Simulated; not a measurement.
# CaZnC2O6 (R-3): Zn_Ca, q = −1

Aim: the structure, spin and electronic states of Zn_Ca in CaZnC2O6 (R-3) with charge −1. The model is a cell of 80 host atoms with 1 Ca taken out and 1 Zn put in.

Calculated with an electronic-structure code; plane-wave PAW DFT, PBEsol; relaxation and single points of a defect supercell at fixed charge in a uniform background.

## (1) The structure

The cell holds 80 atoms: 7 Ca, 9 Zn, 16 C and 48 O. Cell: a = 11.991 Å, b = 11.991 Å, c = 11.991 Å, α = 47.3°, β = 47.3°, γ = 47.3°. It derives from CaZnC2O6 (space group R-3). Nearest the centre at fractional (0.500, 0.500, 0.500): Zn71 at 0.00 Å, O20 at 2.35 Å, O29 at 2.35 Å, O56 at 2.35 Å, O67 at 2.35 Å, O48 at 2.35 Å, O35 at 2.35 Å, C43 at 3.13 Å. The cell carries charge −1.

As a file:

```xyz
80
Lattice="4.8097 2.7769 10.6271 -4.8097 2.7769 10.6271 0.0000 -5.5538 10.6271" Properties=species:S:1:pos:R:3 pbc="T T T"
Ca    0.0000    0.0000    0.0000
Zn    0.0000    0.0000    7.9703
C     0.0000    0.0000   12.0786
C     0.0000    0.0000    3.8620
O     1.6693   -0.3290    6.7419
O    -0.5497    1.6101    6.7419
O    -1.1195   -1.2811    6.7419
O    -1.6693    0.3290    9.1987
O     0.5497   -1.6101    9.1987
O     1.1195    1.2811    9.1987
Ca    0.0000   -2.7769    5.3136
Zn    0.0000   -2.7769   13.2839
C     0.0000   -2.7769   17.3922
C     0.0000   -2.7769    9.1756
O     1.6693   -3.1059   12.0555
O    -0.5497   -1.1668   12.0555
O    -1.1195   -4.0580   12.0555
O    -1.6693   -2.4479   14.5123
O     0.5497   -4.3870   14.5123
O     1.1195   -1.4957   14.5123
Ca   -2.4049    1.3884    5.3136
Zn   -2.4049    1.3884   13.2839
C    -2.4049    1.3884   17.3922
C    -2.4049    1.3884    9.1756
O    -0.7356    1.0595   12.0555
O    -2.9546    2.9986   12.0555
O    -3.5244    0.1073   12.0555
O    -4.0741    1.7174   14.5123
O    -1.8551   -0.2217   14.5123
O    -1.2853    2.6696   14.5123
Ca   -2.4049   -1.3884   10.6271
Zn   -2.4049   -1.3884   18.5974
C    -2.4049   -1.3884   22.7057
C    -2.4049   -1.3884   14.4891
O    -0.7356   -1.7174   17.3690
O    -2.9546    0.2217   17.3690
O    -3.5244   -2.6696   17.3690
O    -4.0741   -1.0595   19.8258
O    -1.8551   -2.9986   19.8258
O    -1.2853   -0.1073   19.8258
Ca    2.4049    1.3884    5.3136
Zn    2.4049    1.3884   13.2839
C     2.4049    1.3884   17.3922
C     2.4049    1.3884    9.1756
O     4.0741    1.0595   12.0555
O     1.8551    2.9986   12.0555
O     1.2853    0.1073   12.0555
O     0.7356    1.7174   14.5123
O     2.9546   -0.2217   14.5123
O     3.5244    2.6696   14.5123
Ca    2.4049   -1.3884   10.6271
Zn    2.4049   -1.3884   18.5974
C     2.4049   -1.3884   22.7057
C     2.4049   -1.3884   14.4891
O     4.0741   -1.7174   17.3690
O     1.8551    0.2217   17.3690
O     1.2853   -2.6696   17.3690
O     0.7356   -1.0595   19.8258
O     2.9546   -2.9986   19.8258
O     3.5244   -0.1073   19.8258
Ca    0.0000    2.7769   10.6271
Zn    0.0000    2.7769   18.5974
C     0.0000    2.7769   22.7057
C     0.0000    2.7769   14.4891
O     1.6693    2.4479   17.3690
O    -0.5497    4.3870   17.3690
O    -1.1195    1.4957   17.3690
O    -1.6693    3.1059   19.8258
O     0.5497    1.1668   19.8258
O     1.1195    4.0580   19.8258
Zn    0.0000    0.0000   15.9407
Zn    0.0000    0.0000   23.9110
C     0.0000    0.0000   28.0193
C     0.0000    0.0000   19.8027
O     1.6693   -0.3290   22.6826
O    -0.5497    1.6101   22.6826
O    -1.1195   -1.2811   22.6826
O    -1.6693    0.3290   25.1394
O     0.5497   -1.6101   25.1394
O     1.1195    1.2811   25.1394
```

Screening for the image-charge correction: ε∞ = (3.38, 3.38, 2.61), ε0 = (10.54, 10.54, 8.61), computed on the host (DFPT, PBEsol).

The cell's shortest repeat is 9.6 Å.

Spin is on, and the cell's moment is fixed at 1 μB.

## (2) Geometry, PBEsol

Each atom starts 0.05 Å or so off its site in a random direction: a symmetric start keeps its symmetry, and would miss off-centre moves and Jahn–Teller distortions. Forces are taken at one point at (¼, ¼, ¼). The cell holds 1 electron more than the neutral one, with a uniform background that keeps it neutral on the whole. The electron count is odd, so at least one spin is unpaired; this run locks the moment at 1 μB.

Input file qm1_M1.relax/input.yaml:

```yaml
crystal:
  lattice:
    - [2.40485163, 1.38844172, 5.31355129]
    - [-2.40485163, 1.38844172, 5.31355129]
    - [0.0, -2.77688349, 5.31355127]
  atoms:
    - { symbol: Ca, position: [0.0, 0.0, 0.0] }
    - { symbol: Zn, position: [0.5, 0.5, 0.5] }
    - { symbol: C, position: [0.75772416, 0.75772416, 0.75772416] }
    - { symbol: C, position: [0.24227584, 0.24227584, 0.24227584] }
    - { symbol: O, position: [0.73051136, 0.03638481, 0.50192049] }
    - { symbol: O, position: [0.50192049, 0.73051136, 0.03638481] }
    - { symbol: O, position: [0.03638481, 0.50192049, 0.73051136] }
    - { symbol: O, position: [0.26948864, 0.96361519, 0.49807951] }
    - { symbol: O, position: [0.49807951, 0.26948864, 0.96361519] }
    - { symbol: O, position: [0.96361519, 0.49807951, 0.26948864] }
  supercell: [2, 2, 2]
  defects: [{ substitution: { at: 70, symbol: Zn } }]
total_charge: -1
basis:
  ecutwfc: 420
  xc_grid: 2
hamiltonian:
  xc: pbesol
kpoints:
  mp_grid: { grid: [1, 1, 1], shift: [0.25, 0.25, 0.25] }
magnetization:
  spin_polarized: true
  initial_magnetization: 1
  spin_locking: { lock_magnetization: hard }
scf:
  occupations: { method: fixed }
  max_iter: 100
output:
  forces: true
  charged_corrections: { epsilon: [3.38, 3.38, 2.61], static_epsilon: [10.54, 10.54, 8.61] }
relax:
  f_tol: 0.02
  max_steps: 80
  random_displacement: { amplitude: 0.05, seed: 29 }
checkpoint:
  write: "../qm1_M1.relax.run"
  compress: false
  write_wavefunctions: true
  write_every: 100000
```

Launch:

```bash
$ dft run input.yaml --threads 4 --pin off --max-ram 7536MiB --backend cpu --events-out ev --progress --plain --runs-dir out
```

Numbers of over 12 decimals in the logs are rounded to 6 here.

Output:

```text
[... repeated set-up lines and file paths are left out, and long positions are rounded to six places ...]
Engine: dft, aarch64-unknown-linux-gnu
Pseudopotentials: kind: paw
Pseudopotential: Ca, paw, valence charge 10, recommended cutoff 420 eV (normal), Ca.paw
Pseudopotential: Zn, paw, valence charge 12, recommended cutoff 420 eV (normal), Zn.paw
Pseudopotential: C, paw, valence charge 4, recommended cutoff 420 eV (normal), C.paw
Pseudopotential: O, paw, valence charge 6, recommended cutoff 420 eV (normal), O.paw
Functional definition: PBEsol
  exchange = pbesol_x
  correlation = pbesol_c
Crystal: 80 atoms, lattice volume = 851.613 Å³
Basis set: ecut = 420 eV, 16631 PW (Γ), exchange–correlation on 162×162×162 points (8 copies of the dense FFT grid, shifted against one another)
Bands: 346, of which v1, the nominal top of the filled ones, is band 266 counted from 1 (265 counted from 0)
Symmetry: 1 space group operations
k-points: 1
Non-local potential: Ca, projectors of the file, l = 0: 3, l = 1: 2, l = 2: 2
Non-local potential: Zn, projectors of the file, l = 0: 2, l = 1: 2, l = 2: 3, l = 3: 1
Non-local potential: C, projectors of the file, l = 0: 2, l = 1: 2, l = 2: 1
Non-local potential: O, projectors of the file, l = 0: 2, l = 1: 2, l = 2: 1
PAW form: soft (Blöchl's): semilocal exchange-correlation on the pseudo side does not see the compensation charge
PAW frozen core: Ca, regenerated for the run's functional, and the local potential with it (the file was generated under x = pbe(κ = 0.804, μ = 0.219515), c = pbe(β = 0.066725))
PAW frozen core: Zn, regenerated for the run's functional, and the local potential with it (the file was generated under x = pbe(κ = 0.804, μ = 0.219515), c = pbe(β = 0.066725))
PAW frozen core: C, regenerated for the run's functional, and the local potential with it (the file was generated under x = pbe(κ = 0.804, μ = 0.219515), c = pbe(β = 0.066725))
PAW frozen core: O, regenerated for the run's functional, and the local potential with it (the file was generated under x = pbe(κ = 0.804, μ = 0.219515), c = pbe(β = 0.066725))
PAW one-centre angular grid: Ca, 110 points (default); XC on 64 Gauss nodes
PAW one-centre angular grid: Zn, 590 points (default); XC on 64 Gauss nodes
PAW one-centre angular grid: C, 110 points (default); XC on 64 Gauss nodes
PAW one-centre angular grid: O, 110 points (default); XC on 64 Gauss nodes
Initial density: superposition of atomic densities (chi_scale 0.1, normalization cell, long waves kept (reshape's long-wave potential 0.11 eV rms))
Starting moments: Σ|m| = 1 μB on 80 of 80 sites
Initial wavefunctions: pseudopotential atomic-orbital guess
Functional: x = pbesol(κ = 0.804, μ = 0.123457), c = pbesol(β = 0.046)
SCF iter   1: F=—  HF=-73008.700446 eV  |F-HF|=—  |Δ(HF+E_count)|=         —  Δρ=5.99e-2 (↑5.99e-2 ↓5.88e-2)  dr2=1.31e2  dr2_m=1.47e-1  M=1.000 μB ∫|m|=1.042 μB  β_m=0.30  ethr=3.10e-3  ⟨swp⟩=11.0  Hψ=2953  notcnv=0  defer=151
preconditioner: auto → Resta (q_TF=auto, 2.522 Å⁻¹)  ε∞=4.1  [insulator: Δε(μ)=0.012 eV  Ē_g=16.389 eV  n_scr=218 (ndim 8)  ℏωp=28.9 eV  f_vac=0.000  ε∞_Penn≈4.1]
spin=Collinear: Resta preconditioning applied to the charge; magnetization (m = ρ↑ − ρ↓) channel mixes plain (no charge-response kernel on spin).
SCF iter   2: F=—  HF=-72980.429649 eV  |F-HF|=—  |Δ(HF+E_count)|=    2.83e1  Δρ=3.57e-2 (↑3.47e-2 ↓3.57e-2)  dr2=4.48e1  dr2_m=6.01e-2  M=1.000 μB ∫|m|=1.030 μB  β_m=0.48  ethr=3.10e-3  ⟨swp⟩=6.5  Hψ=1304  notcnv=0  defer=144
SCF iter   3: F=—  HF=-72966.672308 eV  |F-HF|=—  |Δ(HF+E_count)|=    1.38e1  Δρ=1.23e-2 (↑1.23e-2 ↓1.20e-2)  dr2=5.37e0  dr2_m=1.36e-2  M=1.000 μB ∫|m|=1.075 μB  β_m=0.54  ethr=3.10e-3  ⟨swp⟩=5.0  Hψ=1287  notcnv=0  defer=157
SCF iter   4: F=—  HF=-72965.214048 eV  |F-HF|=—  |Δ(HF+E_count)|=    1.46e0  Δρ=4.57e-3 (↑4.57e-3 ↓4.36e-3)  dr2=8.24e-1  dr2_m=3.86e-3  M=1.000 μB ∫|m|=1.133 μB  β_m=0.63  ethr=1.01e-3  ⟨swp⟩=2.0  Hψ=1112  notcnv=0  defer=157
SCF iter   5: F=—  HF=-72965.139358 eV  |F-HF|=—  |Δ(HF+E_count)|=   7.47e-2  Δρ=2.55e-3 (↑2.55e-3 ↓2.35e-3)  dr2=1.89e-1  dr2_m=1.36e-3  M=1.000 μB ∫|m|=1.119 μB  β_m=0.68  ethr=1.55e-4  ⟨swp⟩=4.5  Hψ=1086  notcnv=0  defer=157
SCF iter   6: F=—  HF=-72965.138886 eV  |F-HF|=—  |Δ(HF+E_count)|=   4.72e-4  Δρ=1.11e-3 (↑1.11e-3 ↓1.06e-3)  dr2=3.71e-2  dr2_m=3.23e-4  M=1.000 μB ∫|m|=1.123 μB  β_m=0.64  ethr=3.55e-5  ⟨swp⟩=3.5  Hψ=1024  notcnv=0  defer=157
SCF iter   7: F=—  HF=-72965.132018 eV  |F-HF|=—  |Δ(HF+E_count)|=   6.87e-3  Δρ=3.59e-4 (↑3.59e-4 ↓3.57e-4)  dr2=3.83e-3  dr2_m=5.50e-6  M=1.000 μB ∫|m|=1.119 μB  β_m=0.66  ethr=6.99e-6  ⟨swp⟩=3.0  Hψ=902  notcnv=0  defer=157
SCF iter   8: F=—  HF=-72965.134611 eV  |F-HF|=—  |Δ(HF+E_count)|=   2.59e-3  Δρ=1.78e-4 (↑1.78e-4 ↓1.73e-4)  dr2=7.68e-4  dr2_m=1.29e-6  M=1.000 μB ∫|m|=1.117 μB  β_m=0.75  ethr=7.22e-7  ⟨swp⟩=2.5  Hψ=1105  notcnv=0  defer=157
SCF iter   9: F=—  HF=-72965.135225 eV  |F-HF|=—  |Δ(HF+E_count)|=   6.13e-4  Δρ=8.24e-5 (↑8.02e-5 ↓8.24e-5)  dr2=1.98e-4  dr2_m=3.42e-7  M=1.000 μB ∫|m|=1.117 μB  β_m=0.74  ethr=1.45e-7  ⟨swp⟩=2.0  Hψ=1034  notcnv=0  defer=157
SCF iter  10: F=—  HF=-72965.135295 eV  |F-HF|=—  |Δ(HF+E_count)|=   7.08e-5  Δρ=2.03e-5 (↑2.03e-5 ↓1.93e-5)  dr2=1.13e-5  dr2_m=2.92e-8  M=1.000 μB ∫|m|=1.116 μB  β_m=0.78  ethr=3.73e-8  ⟨swp⟩=2.0  Hψ=1115  notcnv=0  defer=157
SCF iter  11: F=-72965.135302 eV  HF=-72965.135302 eV  |F-HF|=8.42e-8  |Δ(HF+E_count)|=   6.33e-6  Δρ=8.42e-6 (↑8.34e-6 ↓8.42e-6)  dr2=2.14e-6  dr2_m=3.22e-9  M=1.000 μB ∫|m|=1.116 μB  ethr=1.88e-9  ⟨swp⟩=5.0  Hψ=2082  notcnv=0
SCF 1 converged in 11 iterations: F = -72965.135302 eV  dr2 = 2.14e-6
  greatest PAW one-centre occupation: 0.996 electrons in one spin orbital (limit 2), on the Ca atom at site 40 (counted from 0), in its partial waves of l = 0
relax step   1: F+E_penalty+E_count = -72965.13530160 eV  Δ(F+E_penalty+E_count) = +0.000e0 eV  max|allowed force component| = 3.890e0 eV/Å  Δτ_max = 0.0000 Å  (11 SCF iters, dr2 threshold 1.00e-5 eV, accepted)
[... the SCF cycles and remarks between the steps are left out from here to the last step ...]
relax step   2: F+E_penalty+E_count = -72966.26553376 eV  Δ(F+E_penalty+E_count) = -1.130e0 eV  max|allowed force component| = 3.170e0 eV/Å  Δτ_max = 0.1794 Å  (7 SCF iters, dr2 threshold 1.00e-4 eV, accepted)
relax step   3: F+E_penalty+E_count = -72967.61575239 eV  Δ(F+E_penalty+E_count) = -1.350e0 eV  max|allowed force component| = 4.486e-1 eV/Å  Δτ_max = 0.2000 Å  (7 SCF iters, dr2 threshold 1.00e-4 eV, accepted)
relax step   4: F+E_penalty+E_count = -72967.69100675 eV  Δ(F+E_penalty+E_count) = -7.525e-2 eV  max|allowed force component| = 2.471e-1 eV/Å  Δτ_max = 0.2000 Å  (8 SCF iters, dr2 threshold 1.26e-5 eV, accepted)
relax step   5: F+E_penalty+E_count = -72967.68675415 eV  Δ(F+E_penalty+E_count) = +4.253e-3 eV  max|allowed force component| = 3.241e-1 eV/Å  Δτ_max = 0.1440 Å  (8 SCF iters, dr2 threshold 3.82e-6 eV, rejected (line search))
relax step   6: F+E_penalty+E_count = -72967.72674517 eV  Δ(F+E_penalty+E_count) = -3.574e-2 eV  max|allowed force component| = 1.187e-1 eV/Å  Δτ_max = 0.0402 Å  (10 SCF iters, accepted)
relax step   7: F+E_penalty+E_count = -72967.73368185 eV  Δ(F+E_penalty+E_count) = -6.937e-3 eV  max|allowed force component| = 1.845e-2 eV/Å  Δτ_max = 0.0553 Å  (7 SCF iters, dr2 threshold 3.25e-6 eV, accepted)
iter 1 solved again at ethr=4.54e-10 eV; its pass at ethr=3.10e-3 eV (dr2=2.41e-6 eV) is discarded
SCF iter   1: F=—  HF=-72967.733682 eV  |F-HF|=—  |Δ(HF+E_count)|=         —  Δρ=1.08e-5 (↑1.08e-5 ↓1.04e-5)  dr2=2.41e-6  dr2_m=1.69e-8  M=1.000 μB ∫|m|=1.106 μB  β_m=0.30  ethr=4.54e-10  ⟨swp⟩=1.0  Hψ=1564  notcnv=0  defer=146
SCF iter   2: F=—  HF=-72967.733682 eV  |F-HF|=—  |Δ(HF+E_count)|=   3.60e-8  Δρ=7.25e-6 (↑7.25e-6 ↓6.96e-6)  dr2=1.30e-6  dr2_m=1.01e-8  M=1.000 μB ∫|m|=1.106 μB  β_m=0.60  ethr=4.54e-10  ⟨swp⟩=2.0  Hψ=646  notcnv=0  defer=146
SCF iter   3: F=—  HF=-72967.733682 eV  |F-HF|=—  |Δ(HF+E_count)|=   2.25e-7  Δρ=2.73e-6 (↑2.73e-6 ↓2.69e-6)  dr2=2.84e-7  dr2_m=1.02e-9  M=1.000 μB ∫|m|=1.106 μB  β_m=0.59  ethr=2.45e-10  ⟨swp⟩=2.0  Hψ=880  notcnv=0  defer=146
SCF iter   4: F=-72967.733683 eV  HF=-72967.733683 eV  |F-HF|=1.02e-10  |Δ(HF+E_count)|=   2.88e-8  Δρ=9.90e-7 (↑9.90e-7 ↓9.50e-7)  dr2=3.08e-8  dr2_m=1.08e-10  M=1.000 μB ∫|m|=1.106 μB  ethr=1.88e-11  ⟨swp⟩=4.0  Hψ=1973  notcnv=0
SCF 8 converged in 4 iterations: F = -72967.733683 eV  dr2 = 3.08e-8
relax step   8: F+E_penalty+E_count = -72967.73368253 eV  Δ(F+E_penalty+E_count) = -6.733e-7 eV  max|allowed force component| = 1.841e-2 eV/Å  Δτ_max = 0.0000 Å  (4 SCF iters, accepted)
NSCF: frozen V_eff on 1 k-points
the band table was solved once a step of the walk had ended and its energy, with any forces and stress, was formed, with the checks that follow a solve (2998 applications of the Hamiltonian). They found nothing against the state; [...]
SCF converged after 4 iterations
Magnetization: 1.0000 μB (266.0000 up, 265.0000 down)
Absolute magnetization: 1.0783 μB (∫|ρ↑−ρ↓|, with the PAW one-centre terms)
Spin contamination: 0.0012 ħ² per cell (⟨S²⟩ above its minimum at these occupations)
Per-site moments (μB) at R_I (Å): [(5.4968037190676685e-5, 0.970434), (0.000705909, 0.864502), (0.00135206, 0.531915), [... 77 left out ...]
Free energy (F): -72967.733683 eV
Harris-Foulkes:  -72967.733683 eV  (|F-HF|=1.02e-10)
Internal energy: -72967.733683 eV  (E = F + TS)
E sigma→0 (E₀):  -72967.733683 eV
Fermi energy:    8.958949 (↑ 8.958949, ↓ 5.511922) eV
--- Per-component energies (eV) ---
  E_band       = -1828.527599
  E_kinetic    = 13005.076033
  E_local      = -41016.227459  (includes V_loc(G=0)·N_el)
  E_nonlocal   = 8828.475113
  E_hartree    = 15196.059947
  E_xc         = -6399.436585
  E_vxc        = -7059.098185  (∫ρ·V_xc dr)
  E_paw        = -30902.086829  (= ΣΔE_a)
  E_vpaw       = -5978.989586  (= ΣTr[D̂ρ^β])
  E_aug_tail   = 0.115402  (compensation charges beyond the density's cutoff)
  E_ewald      = -31689.748487
  E_core_change = 10.039182  (= ΣΔE_core)
  E_smearing   = -0.000000  (= −TS)
  E_closure    = -0.000000  (closes the sum)
  E_deformation_potential = -13.932973  (in the stress; not in F)
  Σ components = -72967.733683   (vs F -72967.733683, Δ=0.00e0)
--- Forces (eV/Å), atoms counted from 1 ---
  atom   1  Ca     0.00020130    -0.00035357    -0.00006823
  atom   2  Zn     0.00153399    -0.00127622     0.00090479
  [... 17 atoms left out ...]
  atom  20  O      0.00321046    -0.00203048    -0.00261731
  [... 8 atoms left out ...]
  atom  29  O     -0.00681204     0.00024805    -0.00054763
  [... 4 atoms left out ...]
  atom  34  C      0.00814755     0.00086457     0.00762508
  atom  35  O     -0.00176912    -0.00541451     0.00328789
  [... 12 atoms left out ...]
  atom  48  O      0.00352614     0.00585752    -0.00175061
  [... 5 atoms left out ...]
  atom  54  C     -0.00786526     0.00817864     0.00574747
  [... 1 atom left out ...]
  atom  56  O      0.00607073    -0.00131578     0.00123617
  [... 7 atoms left out ...]
  atom  64  C     -0.00245856    -0.00749621     0.00630513
  [... 2 atoms left out ...]
  atom  67  O     -0.00398498     0.00663339     0.00138707
  [... 3 atoms left out ...]
  atom  71  Zn    -0.00204479     0.00255757    -0.00334179
  [... 9 atoms left out ...]
  max |Σ_I F_I| component: 1.61e-5 eV/Å
--- Charged-cell corrections in eV (Makov–Payne, q = -1.000 e, ε = [10.540, 10.540, 8.610]) ---
  F (periodic)     = -72967.733683  (uncorrected; the corrections below are reported, never added to it)
  E_corr1          = +0.214984  (monopole, q²α_M/2ε̄L, of the cell on which ε is isotropic)
  F Makov-Payne    = -72967.518699  (F + E_corr1; no measured alignment; for a localised charge, not one spread in a band: unchecked)
  no potential alignment in this run, which stands beside a crystal: run the host's input off dft write-host-input, and read the two finished runs by dft place-levels (neither reads a slab, a wire or a sheet, whose cell leaves a vacuum)
--- Band table (eV) ---
  k-point 0 ↑: bands = ["-32.5148", "-32.5004", "-32.4996", "-32.4992", [... 338 left out ...] "15.8781", "15.9561", "15.9573", "16.0368"]
  k-point 0 ↓: bands = ["-32.5147", "-32.5002", "-32.4994", "-32.4990", [... 338 left out ...] "15.9161", "16.0085", "16.0097", "16.0668"]
--- Relaxed structure (8 steps of the walk, 7 accepted, 0 SCFs on fresh bases) ---
  F+E_penalty+E_count = -72967.73368253 eV   max|allowed force component| = 1.841e-2 eV/Å
  atoms:
    - { symbol: Ca, position: [-1.4991613024367359e-5, -0.000139, 0.000329] }
    - { symbol: Zn, position: [0.248742, 0.248753, 0.249061] }
    [... 17 atoms left out ...]
    - { symbol: O, position: [0.482634, 0.249095, 0.629306] }
    [... 8 atoms left out ...]
    - { symbol: O, position: [0.249295, 0.628410, 0.483035] }
    [... 4 atoms left out ...]
    - { symbol: C, position: [0.121573, 0.618066, 0.621538] }
    - { symbol: O, position: [0.371169, 0.517210, 0.750859] }
    [... 12 atoms left out ...]
    - { symbol: O, position: [0.628564, 0.482583, 0.249633] }
    [... 5 atoms left out ...]
    - { symbol: C, position: [0.621180, 0.121397, 0.618691] }
    [... 1 atom left out ...]
    - { symbol: O, position: [0.750554, 0.371102, 0.517643] }
    [... 7 atoms left out ...]
    - { symbol: C, position: [0.618194, 0.621076, 0.121894] }
    [... 2 atoms left out ...]
    - { symbol: O, position: [0.517205, 0.750500, 0.371698] }
    [... 3 atoms left out ...]
    - { symbol: Zn, position: [0.500187, 0.499773, 0.500750] }
    [... 9 atoms left out ...]
```

Wall time 3.6 min (4 threads of Arm Neoverse V2, shared host); peak memory 3.5 GiB; 14 min of CPU time.

The steps of the relaxation:

```tsv
step	energy less that of the first step (eV)	largest force component (eV/Å)
1	0.0000	3.8900
2	-1.1302	3.1699
3	-2.4805	0.4486
4	-2.5557	0.2471
5	-2.5515	0.3241
6	-2.5914	0.1187
7	-2.5984	0.0184
8	-2.5984	0.0184
```

Relaxation step 5 was tried and not accepted.

The atoms that moved most (Å, from the sites as typed, ahead of the random displacement, the mean shift of all atoms taken out):

```tsv
atom	dx	dy	dz	length
O29	0.031	-0.022	-0.053	0.065
O48	-0.034	-0.016	-0.052	0.064
O67	-0.003	-0.038	0.052	0.064
O56	-0.030	0.020	0.051	0.063
O35	0.033	0.016	0.050	0.062
O20	0.003	0.035	-0.050	0.061
O16	0.021	-0.009	-0.040	0.046
O25	-0.018	-0.014	-0.040	0.046
```

The largest force component ends at 0.0184 eV/Å, within the tolerance of 0.02 eV/Å. The energy fell by 2.60 eV, counted from the randomly displaced start.

Neighbours of Zn71 at the end:

```tsv
atom	distance (Å)
O35	2.356
O56	2.356
O67	2.360
O20	2.364
O29	2.367
O48	2.367
C13	3.131
C43	3.132
C23	3.135
C54	3.137
C34	3.139
C64	3.141
```

(Continued in part 2 of 2.)

[Logs are printed without paths, hosts, clocks, repeated set-up lines and the standing remarks that a program may print on its own settings, such as how far it seeks lower states.]

[Hosts, paths, dates, database ids (printed as entryN), source tags and the programs' standing remarks are cut or masked in the printed files.]

[A defect's name tells the site on which it was built; relaxed atoms can leave that site.]

[For some hosts the program warned that the k-mesh of the response run may be too coarse for force constants and the static dielectric constant; such warnings are not shown here.]
